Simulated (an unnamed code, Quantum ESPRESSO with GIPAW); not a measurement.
# KHF2: working out the 39K quadrupolar coupling

A plane-wave PAW calculation (LDA, the unnamed code) gives this electric field gradient, in 10²¹ V/m² and Cartesian axes, at one K site of KHF2 (atom 1; KF8; site symmetry 422):

```
     -0.0761        0.0000        0.0000
      0.0000       -0.0761        0.0000
      0.0000        0.0000        0.1522
```

39K has spin 3/2, Q = 0.0603 barn and |γ|/2π = 1.9893 MHz/T. The cell is the I4/mcm form of a database entry, hydrogen atoms relaxed, static and at 0 K. 

**Task.** Find C_Q, η_Q and ν_Q, and the shift and width of the central transition under fast MAS at 18.8 T and 20 T.

1. The tensor is symmetric and traceless. Its eigenvalues, ordered by size, are V_xx = -0.0761, V_yy = -0.0761 and V_zz = 0.1522.

2. η_Q = (V_xx − V_yy)/V_zz = 0.000.

3. C_Q = eQV_zz/h. One unit of 10²¹ V/m² with one barn gives 24.18 MHz, so C_Q = 24.18 × 0.0603 × 0.1522 = 0.222 MHz. A spectrum shows its size, not its sign.

4. ν_Q = 3C_Q/[2I(2I−1)] = 0.111 MHz in size, and P_Q = |C_Q|√(1 + η²/3) = 0.222 MHz.

5. The resonances lie at ν0 = 37.40 and 39.79 MHz, so ν_Q/ν0 is 0.003 at most and second order holds. The centre of gravity moves by δ_Q = −(3/40)(P_Q/ν0)² F × 10⁶ ppm, with F = [I(I+1) − 3/4]/[I²(2I−1)²] = 0.3333: -0.880 ppm at 18.8 T and -0.778 ppm at 20 T.

6. Summing the second-order term over orientations gives a full width of 1.89 ppm (0.071 kHz) and 1.67 ppm (0.066 kHz). In ppm both fall as 1/B²: (18.8/20)² = 0.884. The spinning rate must pass the static width for this shape to show cleanly.

Cost of the run (unnamed code, SCF and fields at the nuclei, LDA, KHF2, 8 atoms, k-mesh 4×4×4, cutoff 420 eV): 0.76 s of wall time on 4 threads of Arm Neoverse V2, shared host.

[Banner, clock, file and message-heading lines were taken out of the pw.x and gipaw.x logs.]

[Logs are printed without paths, hosts, clocks, repeated set-up lines and the standing remarks that a program may print on its own settings, such as how far it seeks lower states.]

[Hosts, paths, dates, database ids (printed as entryN), source tags and the programs' standing remarks are cut or masked in the printed files.]

[This study's Quantum ESPRESSO runs used a patched development version (8.0dev).]
